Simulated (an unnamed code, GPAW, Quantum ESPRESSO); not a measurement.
# Bands by layer and vacuum level of monolayer YCl, part 7 of 7

How far below the vacuum do the levels of monolayer YCl lie, and where along the normal do they sit?

unnamed code, Quantum ESPRESSO 7.5 and GPAW 26.7.0; DFT, PBEsol, plane-wave PAW, default files, scalar-relativistic (the session's first sound run).

So far, work function, upper face (eV): step 3 (relaxing the atoms, PBEsol) 4.63; step 4 (bands by layer, PBEsol) 4.61; step 6 (Quantum ESPRESSO: planar potential) 4.61; step 9 (the same cell in GPAW, PBEsol, GPAW) 4.61.

### 10. GPAW with atomic orbitals

This step: DFT, PBEsol, PAW datasets of GPAW, numerical atomic orbitals (LCAO), scalar-relativistic (GPAW 26.7.0).

An atomic-orbital basis pays off in large cells; this run shows what it costs in accuracy.

File run.py:

```python
import json
import numpy as np
from ase import Atoms
from ase.parallel import paropen
from gpaw import GPAW, PW, FermiDirac, Mixer, MixerDif, setup_paths

setup_paths.insert(0, '.')
atoms = Atoms(['Cl', 'Y', 'Y', 'Cl'],
              cell=[[3.7523, 0.0, 0.0], [-1.87615, 3.249587, 0.0], [0.0, 0.0, 21.149085]],
              scaled_positions=[[0.333333, 0.666667, 0.645642], [0.0, 0.0, 0.565562], [0.666667, 0.333333, 0.434438], [0.333333, 0.666667, 0.354358]],
              pbc=(True, True, True))
params = dict(mode='lcao',
              xc='PBEsol',
              kpts={'size': (12, 12, 1), 'gamma': True},
              occupations=FermiDirac(0.02),
              nbands=-8,
              maxiter=200,
              txt='gs.txt',
              basis='dzp',
              h=0.2,
              mixer=Mixer(0.05, 8, 80))
atoms.calc = calc = GPAW(**params)
atoms.get_potential_energy()
ef = calc.get_fermi_level()
nk, ns = len(calc.get_ibz_k_points()), calc.get_number_of_spins()
out = dict(free=atoms.get_potential_energy(force_consistent=True), ef=ef, nel=calc.get_number_of_electrons(), cell=atoms.cell[:], frac=atoms.get_scaled_positions(wrap=False),
           eig=[[calc.get_eigenvalues(k, s) for k in range(nk)] for s in range(ns)], forces=atoms.get_forces(apply_constraint=False))
out['v'] = calc.get_electrostatic_potential().mean(axis=(0, 1))
out['site_potential'] = calc.get_atomic_electrostatic_potentials()
dos = calc.dos(shift_fermi_level=False)
e = ef + np.arange(-30, 12, 0.05)
out['e'], out['dos'] = e - ef, dos.raw_dos(e, width=0.12)
kpts = [[0.333333, 0.333333, 0.0], [0.316667, 0.316667, 0.0], [0.3, 0.3, 0.0], [0.283333, 0.283333, 0.0], ..., [0.35, 0.3, 0.0]]  # list cut here
bands = calc.fixed_density(kpts=kpts, symmetry='off', txt='bands.txt')
out['band_e'] = [[bands.get_eigenvalues(k, s) for k in range(len(kpts))] for s in range(ns)]
bands.write('bands.gpw', mode='all')
with paropen('out.json', 'w') as f:
    json.dump(out, f, default=lambda a: a.tolist())
```

Command:

```sh
> gpaw-setup -f PBEsol Cl > setup.log
> gpaw-setup -f PBEsol Y > setup.log
> OMP_NUM_THREADS=1 mpirun -n 4 gpaw python run.py > run.log
```

Numbers of over 12 decimals in the logs are rounded to 6 here.

Log:

```text
__  _  _
 | _ |_)|_||  |
 |__||  | ||/\| - 26.7.0

units:  Angstrom and eV
cores:  4
OpenMP: True

Versions:

Paths:

Git-hashes:

OMP_NUM_THREADS: 1

Environment variables:
  GPAW_CPUPY:          False
  GPAW_DEBUG:          False
  GPAW_MPI_BACKEND:    cgpaw
  GPAW_MPI_OPTIONS:    None
  GPAW_NO_C_EXTENSION: False
  GPAW_NO_GPU_MPI:     False
  GPAW_TRACE:          False
  GPAW_USE_GPUS:       False

Input parameters:
  mode=LCAO(),
  basis={'default': 'dzp'},
  h=0.2,
  kpts=MonkhorstPack(size=(12, 12, 1), gamma=True),
  maxiter=200,
  mixer=Pulay(name='pulay', nmaxold=8, beta=0.05, weight=80, sigma=0.015, g_ss=None),
  nbands=-8,
  occupations=Occupations(name='fermi-dirac', width=0.02, fixmagmom=False),
  xc=XC(name='PBEsol')

        Cl

       Y

            Y
        Cl

Atoms  # Å, Bohr magnetons
|   | symbol |         x |        y |         z |    initial magnetic moments |
|---|--------|-----------|----------|-----------|-----------------------------|
| 0 |     Cl | -0.000002 | 2.166392 | 13.654738 | ( 0.0000,  0.0000,  0.0000) |
| 1 |      Y |  0.000000 | 0.000000 | 11.961119 | ( 0.0000,  0.0000,  0.0000) |
| 2 |      Y |  1.876152 | 1.083195 |  9.187966 | ( 0.0000,  0.0000,  0.0000) |
| 3 |     Cl | -0.000002 | 2.166392 |  7.494347 | ( 0.0000,  0.0000,  0.0000) |

Unit cell  # Å
| periodic |         x |        y |         z |   lengths |     angles |
|----------|-----------|----------|-----------|-----------|------------|
|      yes |  3.752300 | 0.000000 |  0.000000 |  3.752300 |  90.000000 |
|      yes | -1.876150 | 3.249587 |  0.000000 |  3.752300 |  90.000000 |
|      yes |  0.000000 | 0.000000 | 21.149085 | 21.149085 | 120.000001 |

Number of symmetries: 1
Symmetry operations  # r_c * U_cc + t_c -> r_c
|   | kind |            matrix            |
|---|------|------------------------------|
| 0 |  E   |  1, 0, 0,  0, 1, 0,  0, 0, 1 |

BZ-sampling:
  Number of BZ points: 144
  Number of IBZ points: 74

  Monkhorst-Pack size: [12, 12, 1]
  Monkhorst-Pack shift: [0.041667, 0.041667, 0.0]

K-points  # in reciprocal-cell coordinates
|     |                                coordinates |     weight |
|-----|--------------------------------------------|------------|
|   0 | ( -0.00000000,  -0.00000000,   0.00000000) | 0.00694444 |
|   1 | ( -0.00000000,   0.08333333,   0.00000000) | 0.01388889 |
|   2 | ( -0.00000000,   0.16666667,   0.00000000) | 0.01388889 |
|   3 | ( -0.00000000,   0.25000000,   0.00000000) | 0.01388889 |
|   4 | ( -0.00000000,   0.33333333,   0.00000000) | 0.01388889 |
|   5 | ( -0.00000000,   0.41666667,   0.00000000) | 0.01388889 |
|   6 | ( -0.00000000,   0.50000000,   0.00000000) | 0.00694444 |
|   7 | (  0.08333333,  -0.41666667,   0.00000000) | 0.01388889 |
|   8 | (  0.08333333,  -0.33333333,   0.00000000) | 0.01388889 |
|   9 | (  0.08333333,  -0.25000000,   0.00000000) | 0.01388889 |
| ... |                                            |            |
[...]
basis functions: 84
Spin-components: 1 (collinear spins)
Bands:           26
Projectors:      22
Spin-degeneracy: 2
Datatype:        <class 'complex'>

  Storage: CPU
  Wave functions: 2_585_856 bytes (646_464 per core)

Parallelization:
  kpt:    4
  domain: 1
  band:   1

Density:
  Valence electrons: 36.0
  Components: 1
  Grid points: [ 16  16 104]
  Charge: 0.0  # |e|

Potential:
  Grid points: [ 16  16 104]

species:
  Cl:
    name:    Chlorine
    Z:       17.0
    valence: 7
    core:    10
    charge:  0.0  # [|e|]
    compensation charges:
      type: gauss
      rc: 0.25  # [Å]
      lmax: 2
    cutoffs:
      filter: 1.40  # [Å]
      core: 1.49  # [Å]
    projectors
    | kind |    occ | energy [eV] | rcut [Å] |
    |------|--------|-------------|----------|
    |   3s |  2.000 |     -20.615 |    0.794 |
    |   3p |  5.000 |      -8.561 |    0.794 |
    |    s |        |       6.597 |    0.794 |
    |    p |        |      18.651 |    0.794 |
    |    d |        |       0.000 |    0.794 |

    LCAO basis set for Cl:
      Name: dzp
      File: Cl.dzp.basis.gz
      Number of radial functions: 5
      Number of spherical harmonics: 13
        l=0, rc=5.1719 Bohr: 3s-sz confined orbital
        l=1, rc=6.2656 Bohr: 3p-sz confined orbital
        l=0, rc=2.8281 Bohr: 3s-dz split-valence wave
        l=1, rc=3.5156 Bohr: 3p-dz split-valence wave
        l=2, rc=6.2656 Bohr: d-type Gaussian polarization
      Number of RI-basis functions 0

  Y:
    name:    Yttrium
    Z:       39.0
    valence: 11
    core:    28
    charge:  0.0  # [|e|]
    compensation charges:
      type: gauss
      rc: 0.40  # [Å]
      lmax: 2
    cutoffs:
      filter: 2.39  # [Å]
      core: 1.70  # [Å]
    projectors
    | kind |    occ | energy [eV] | rcut [Å] |
    |------|--------|-------------|----------|
    |   4s |  2.000 |     -47.929 |    1.328 |
    |   5s |  2.000 |      -4.119 |    1.328 |
    |   4p |  6.000 |     -27.892 |    1.318 |
    |   5p |  0.000 |      -1.425 |    1.318 |
    |   4d |  1.000 |      -2.527 |    1.286 |
    |    d |        |      24.684 |    1.286 |

    LCAO basis set for Y:
      Name: dzp
      File: Y.dzp.basis.gz
      Number of radial functions: 11
      Number of spherical harmonics: 29
[...]
basis functions: 84
Spin-components: 1 (collinear spins)
Bands:           26
Projectors:      22
Spin-degeneracy: 2
Datatype:        <class 'complex'>

  Storage: CPU
  Wave functions: 2_585_856 bytes (646_464 per core)

Parallelization:
  kpt:    4
  domain: 1
  band:   1

Density:
  Valence electrons: 36.0
  Components: 1
  Grid points: [ 16  16 104]
  Charge: 0.0  # |e|

Potential:
  Grid points: [ 16  16 104]

species:
  Cl:
    name:    Chlorine
    Z:       17.0
    valence: 7
    core:    10
    charge:  0.0  # [|e|]
    compensation charges:
      type: gauss
      rc: 0.25  # [Å]
      lmax: 2
    cutoffs:
      filter: 1.40  # [Å]
      core: 1.49  # [Å]
    projectors
    | kind |    occ | energy [eV] | rcut [Å] |
    |------|--------|-------------|----------|
    |   3s |  2.000 |     -20.615 |    0.794 |
    |   3p |  5.000 |      -8.561 |    0.794 |
    |    s |        |       6.597 |    0.794 |
    |    p |        |      18.651 |    0.794 |
    |    d |        |       0.000 |    0.794 |

    LCAO basis set for Cl:
      Name: dzp
      File: Cl.dzp.basis.gz
      Number of radial functions: 5
      Number of spherical harmonics: 13
        l=0, rc=5.1719 Bohr: 3s-sz confined orbital
        l=1, rc=6.2656 Bohr: 3p-sz confined orbital
        l=0, rc=2.8281 Bohr: 3s-dz split-valence wave
        l=1, rc=3.5156 Bohr: 3p-dz split-valence wave
        l=2, rc=6.2656 Bohr: d-type Gaussian polarization
      Number of RI-basis functions 0

  Y:
    name:    Yttrium
    Z:       39.0
    valence: 11
    core:    28
    charge:  0.0  # [|e|]
    compensation charges:
      type: gauss
      rc: 0.40  # [Å]
      lmax: 2
    cutoffs:
      filter: 2.39  # [Å]
      core: 1.70  # [Å]
    projectors
    | kind |    occ | energy [eV] | rcut [Å] |
    |------|--------|-------------|----------|
    |   4s |  2.000 |     -47.929 |    1.328 |
    |   5s |  2.000 |      -4.119 |    1.328 |
    |   4p |  6.000 |     -27.892 |    1.318 |
    |   5p |  0.000 |      -1.425 |    1.318 |
    |   4d |  1.000 |      -2.527 |    1.286 |
    |    d |        |      24.684 |    1.286 |

    LCAO basis set for Y:
      Name: dzp
      File: Y.dzp.basis.gz
      Number of radial functions: 11
      Number of spherical harmonics: 29
        l=0, rc=4.0469 Bohr: 4s-sz confined orbital
        l=0, rc=10.5938 Bohr: 5s-sz confined orbital
        l=1, rc=4.7344 Bohr: 4p-sz confined orbital
        l=1, rc=13.8750 Bohr: 5p-sz confined orbital
        l=2, rc=8.9531 Bohr: 4d-sz confined orbital
        l=0, rc=2.3750 Bohr: 4s-dz split-valence wave
        l=0, rc=6.5469 Bohr: 5s-dz split-valence wave
        l=1, rc=2.8438 Bohr: 4p-dz split-valence wave
        l=1, rc=8.7031 Bohr: 5p-dz split-valence wave
        l=2, rc=5.2656 Bohr: 4d-dz split-valence wave
        l=1, rc=10.5938 Bohr: p-type Gaussian polarization
      Number of RI-basis functions 0

Reference energy: -209147.085823  # eV

eigensolver:
  <gpaw.new.lcao.eigensolver.LCAOEigensolver object at 0x9d3d6acce00>
density mixing:
  Pulay-Mixer
  Linear mixing parameters: 0.05
  Old densities: 8
  Fourier metric: weight=80, sigma=0.015

occupation numbers:
  Fermi-Dirac:
    width: 0.0200  # eV

FastPoissonSolver using
    Stencil: 8*3+1=25 point O(h^6) finite-difference Laplacian
    FFT axes: [np.int64(0), np.int64(1), np.int64(2)]
    FST axes: []

xc functional:
  name: PBEsol with 2 nearest neighbor stencil
interpolation: tri-quintic # 5. degree polynomial

convergence criteria:
- Maximum [total energy] change in last 3 cyles: 0.0005 eV / valence electron
- Maximum integral of absolute [dens]ity change: 0.0001 electrons / valence electron
- Maximum integral of absolute [eigenst]ate change: 4e-08 eV^2 / valence electron
maximum number of iterations: 200

SCF iterations
|iter     |      energy | eigst |  dens |
|---------|-------------|-------|-------|
|iter:   1|  -19.556257 |      c|       |
|iter:   2|  -19.335242 |      c| -1.27 |
|iter:   3|  -19.003613 |      c| -1.33 |
|iter:   4|  -18.963649 |      c| -1.56 |
|iter:   5|  -18.941287 |      c| -1.68 |
|iter:   6|  -18.941692 |      c| -2.02 |
|iter:   7|  -18.941958c|      c| -2.30 |
|iter:   8|  -18.941677c|      c| -2.55 |
|iter:   9|  -18.941434c|      c| -2.76 |
|iter:  10|  -18.941427c|      c| -3.41 |
|iter:  11|  -18.941414c|      c| -3.76 |
|iter:  12|  -18.941422c|      c| -4.10c|

Converged in 12 steps
Energy contributions relative to reference atoms: (reference = -209147.085823)

Energy contributions:
  Kinetic:          26.819446
  Coulomb:         -26.515945
  Zero:              0.539585
  External:          0.000000
  Xc:              -19.774108
  Entropy:          -0.020801
  Spinorbit:         0.000000
  ----------------------------
  Free energy:     -18.951823
  Extrapolated:    -18.941422

dipole moment: (-6.137327, -12.617111, 0.000040)  # |e|*Ang

Fermi level: -0.362
Eigenvalues  # (at kpt = [-0.000, -0.000, 0.000])
| band index |      eig [eV] | occ [0-2] |
|------------|---------------|-----------|
|          0 |       -43.070 |     2.000 |
|        ... |               |           |
|         10 |        -5.869 |     2.000 |
|         11 |        -5.636 |     2.000 |
|         12 |        -4.535 |     2.000 |
|         13 |        -4.534 |     2.000 |
|         14 |        -4.494 |     2.000 |
|         15 |        -4.493 |     2.000 |
|         16 |        -2.204 |     2.000 |
|         17 |        -0.427 |     1.927 |
|         18 |         1.371 |     0.000 |
|         19 |         1.371 |     0.000 |
|         20 |         1.626 |     0.000 |
|         21 |         1.984 |     0.000 |
|         22 |         1.985 |     0.000 |
|         23 |         2.584 |     0.000 |
|         24 |         2.584 |     0.000 |
|         25 |         2.802 |     0.000 |

No gap
No difference between direct/indirect transitions

Forces  # eV/Ang
|        x |        y |        z |
|----------|----------|----------|
|  0.00059 | -0.00034 |  0.25035 |  # Cl   0
|  0.00004 | -0.00002 | -0.14396 |  # Y    1
| -0.00001 |  0.00001 |  0.14348 |  # Y    2
|  0.00001 | -0.00000 | -0.24770 |  # Cl   3

```

This step gave:

- free energy: -18.95 eV
- Fermi energy: -0.3616 eV
- work function, upper face: 4.762 eV
- work function, lower face: 4.762 eV
- DOS at the Fermi level: 10.78 states/eV/cell

A(k,E), total over k along the path and E. Zero: Fermi level.

Values in eV⁻¹, 12 rows by 16 columns, each cell a mean:
```
2.6 2.0 1.8 1.6 2.6 3.1 3.5 3.2 3.2 2.9 1.3 0.8 0.9 0.9 1.1 2.4
0.6 1.3 2.1 2.7 2.9 3.3 4.0 3.8 2.7 2.0 1.3 0.5 0.4 0.6 1.3 0.7
0.2 0.2 0.2 0.5 1.1 0.8 0.3 0.5 1.1 0.9 0.7 1.0 1.0 0.8 0.2 0.2
2.4 2.1 1.9 1.6 1.1 1.0 1.0 1.0 1.0 1.3 1.9 1.9 2.0 2.1 2.2 2.5
0.6 1.0 1.0 0.8 0.3 0.2 0.2 0.2 0.2 0.5 1.0 1.1 1.1 1.0 0.8 0.6
0.1 0.1 0.1 0.4 0.9 1.0 1.0 1.0 1.0 0.7 0.2 0.1 0.1 0.1 0.1 0.1
0.1 0.1 0.1 0.1 0.1 0.1 0.1 0.1 0.1 0.1 0.1 0.1 0.1 0.1 0.1 0.1
0.1 0.1 0.2 0.2 0.4 0.6 1.0 0.8 0.5 0.3 0.3 0.2 0.2 0.2 0.1 0.1
2.6 3.4 3.7 3.6 3.9 3.6 3.2 3.4 3.8 3.5 3.5 3.6 3.7 3.7 3.5 2.6
3.4 2.6 2.3 2.4 2.0 1.9 2.0 1.9 1.9 2.3 2.5 2.2 2.1 2.1 2.5 3.4
0.2 0.2 0.1 0.1 0.1 0.1 0.1 0.1 0.1 0.1 0.1 0.2 0.3 0.3 0.2 0.2
0.0 0.0 0.0 0.0 0.0 0.0 0.0 0.0 0.0 0.0 0.0 0.0 0.1 0.0 0.0 0.0
```
Columns: k along the path (Å⁻¹) from 0 to 2.64; rows upwards: E (eV) from -7.7 to 3.24.

Peaks of A(k,E) at the labelled points: for each region the eleven nearest the zero at most, each over 6 % of that point's highest, and the highest may be left out; weight and spread sum the levels within three half widths or 0.3 eV, so near peaks share levels. Peaks of the spectral function, the first 40 of 70 rows:

```tsv
point	weight on	E (eV)	A (1/eV)	weight near the peak	rms spread of levels (eV)
K	total	-5.38	7.233	4	0.14
K	total	-5.1	7.453	4	0.14
K	total	-4.7	6.816	2	0.01
K	total	-0.36	3.679	1	0
K	total	0	6.6	2	0
K	total	2.52	6.565	2	0
K	total	3.02	3.579	1	0
K	top	-5.38	3.521	1.955	0.14
K	top	-5.1	3.643	1.955	0.14
K	top	-4.7	3.212	0.94	0.01
K	top	-0.36	0.329	0.085	0
K	top	0	0.714	0.216	0
K	top	2.52	1.793	0.552	0
K	top	3.02	0.66	0.175	0
K	middle	-4.7	0.299	0.09	0.01
K	middle	-0.36	2.931	0.809	0
K	middle	0	4.875	1.476	0
K	middle	2.52	2.688	0.81	0
K	middle	3.02	2.013	0.578	0
Γ	total	-5.5	3.768	2	0.116
Γ	total	-5.28	3.798	2	0.116
Γ	total	-4.16	12.22	4	0.021
Γ	total	-1.84	3.235	1	0
Γ	total	-0.06	3.242	1	0
Γ	total	1.74	7.023	3	0.12
Γ	total	1.98	4.605	3	0.12
Γ	total	2.34	6.976	2	0
Γ	total	2.94	7.142	3	0.103
Γ	total	3.14	4.511	3	0.103
Γ	top	-5.5	1.536	0.843	0.116
Γ	top	-5.28	1.659	0.843	0.116
Γ	top	-4.16	5.906	1.935	0.021
Γ	top	-1.84	0.519	0.157	0
Γ	top	-0.06	0.679	0.208	0
Γ	top	1.74	1.315	0.611	0.125
Γ	top	1.98	1.062	0.611	0.125
Γ	top	2.34	1.329	0.369	0
Γ	top	2.96	1.997	0.994	0.109
Γ	top	3.16	1.798	0.994	0.109
Γ	middle	-5.5	0.598	0.263	0.111
```

From the Fermi level. Table of planar mean, electrostatic potential by z:

z (Å), planar mean, electrostatic potential (eV) and a bar from the least value:
```
      0.0        4.8 ##############################
      0.5        4.8 ##############################
      1.0        4.8 ##############################
      1.5        4.8 ##############################
      2.0        4.8 ##############################
      2.5        4.8 ##############################
      3.0        4.8 ##############################
      3.5        4.8 ##############################
      4.0        4.8 ##############################
      4.5        4.8 ##############################
      5.0        4.8 ##############################
      5.5        4.7 ##############################
      6.0        4.5 ##############################
      6.5        3.5 ############################
      7.0       -2.2 ####################
      7.5      -13.3 ####
      8.0       -5.1 ################
      8.5       -5.8 ###############
      9.0      -14.9 ##
      9.5      -12.2 ######
     10.0       -2.4 ####################
     10.5        1.1 #########################
     11.0       -0.7 ######################
     11.5       -8.9 ###########
     12.0      -16.3 
     12.5       -8.2 ############
     13.0       -3.9 ##################
     13.5      -12.0 ######
     14.0       -5.9 ###############
     14.5        2.6 ###########################
     15.0        4.4 #############################
     15.5        4.7 ##############################
     16.0        4.8 ##############################
     16.5        4.8 ##############################
     17.0        4.8 ##############################
     17.5        4.8 ##############################
     18.0        4.8 ##############################
     18.5        4.8 ##############################
     19.0        4.8 ##############################
     19.5        4.8 ##############################
     20.0        4.8 ##############################
     20.5        4.8 ##############################
     21.0        4.8 ##############################
```

The DOS has structure finer than the step of the table below, so its rows give means over 1 eV, whole bins alone (the curve runs from -24 to 2.6 eV). Peaks (eV: height): -22.7: 29.9, -16.2: 13.3, -4.8: 14.5, 0.0: 10.8, 2.4: 7.00.

Table of DOS by E, zero at the Fermi level; means over each step:

```tsv
E (eV)	DOS (states/eV/cell)
-23	11.6
-22	0.426
-21	0
-20	0
-19	0
-18	0
-17	0.116
-16	3.88
-15	0
-14	0
-13	0
-12	0
-11	0
-10	0
-9	0
-8	0
-7	0
-6	1.43
-5	8.13
-4	2.44
-3	0
-2	0.269
-1	1.43
0	3.75
1	0.938
2	3.88
```

Levels are drawn here with a half width of 0.1 eV, so heights of A(k,E) don't compare between steps with other widths.

### 11. The programs side by side

Same cell, functional and SCF mesh; potentials, basis and cutoffs are each program's own. Levels count from each run's own zero. The LCAO run uses a double-zeta polarised basis, which isn't converged: its levels can miss those of plane waves by tenths of an eV or more, filled ones included.

```tsv
quantity	unnamed code	QE	GPAW	GPAW LCAO
work function, upper face (eV)	4.61	4.61	4.61	4.76
level at K (eV)	-4.71	-4.71	-4.71	-4.71
level at K (eV)	-0.37	-0.37	-0.37	-0.36
level at K (eV)	0.00	0.00	-0.01	-0.01
level at K (eV)	2.48	2.48	2.48	2.52
level at Γ (eV)	-1.87	-1.87	-1.88	-1.84
level at Γ (eV)	-0.09	-0.09	-0.09	-0.07
level at Γ (eV)	1.73	1.74	1.74	1.73
level at Γ (eV)	1.95	1.95	1.95	1.99
level at M (eV)	-0.55	-0.55	-0.55	-0.54
level at M (eV)	-0.19	-0.19	-0.19	-0.18
level at M (eV)	-0.04	-0.04	-0.04	-0.04
level at M (eV)	1.14	1.14	1.14	1.18
```

### 12. Results

| Quantity | Value |
| --- | --- |
| work function | 4.61 eV |
| Y 4d centre of the filled part above −10 eV, from the plotted curve, layer 3 | -1.92 eV |

In words: The Fermi level of monolayer YCl lies 4.61 eV below the vacuum. At 21.2 eV the valence spectrum has its highest listed peaks within 10.8 eV at 0.1 eV (Y 4d) and 4.8 eV (Cl 3p). At 1486.7 eV the valence spectrum has its highest listed peaks within 13 eV at 0.1 eV (Y 4d) and 4.8 eV (Cl 3p), and the deeper Y 4p line at 22.8 eV is higher still (without the spin–orbit splitting that a measurement shows). The shell named is the one with most of the intensity, cross sections included, not always the one with most states there. The plane-wave programs agree on the work function, upper face to 0.01 eV. Over the 12 levels in this table, those of QE differ from the unnamed code's by 0.002 eV on average and 0.005 eV at most, matching each to the nearest level within 0.3 eV. Over the 12 levels in this table, those of GPAW differ from the unnamed code's by 0.002 eV on average and 0.006 eV at most, matching each to the nearest level within 0.3 eV. Over the 12 levels in this table, those of GPAW LCAO differ from the unnamed code's by 0.017 eV on average and 0.040 eV at most, matching each to the nearest level within 0.3 eV. The in-plane lattice is the parent's, not this functional's own. Small or evenly spaced maxima in the DOS and spectra can be ripples of the k-mesh.

[Logs are printed without paths, hosts, clocks, repeated set-up lines and the standing remarks that a program may print on its own settings, such as how far it seeks lower states.]

[Hosts, paths, dates, database ids (printed as entryN), source tags and the programs' standing remarks are cut or masked in the printed files.]

[Maps of the electrostatic potential energy from the unnamed code leave out the sawtooth potential of an applied field or a dipole correction, so their vacuum need not be flat; work functions include it.]
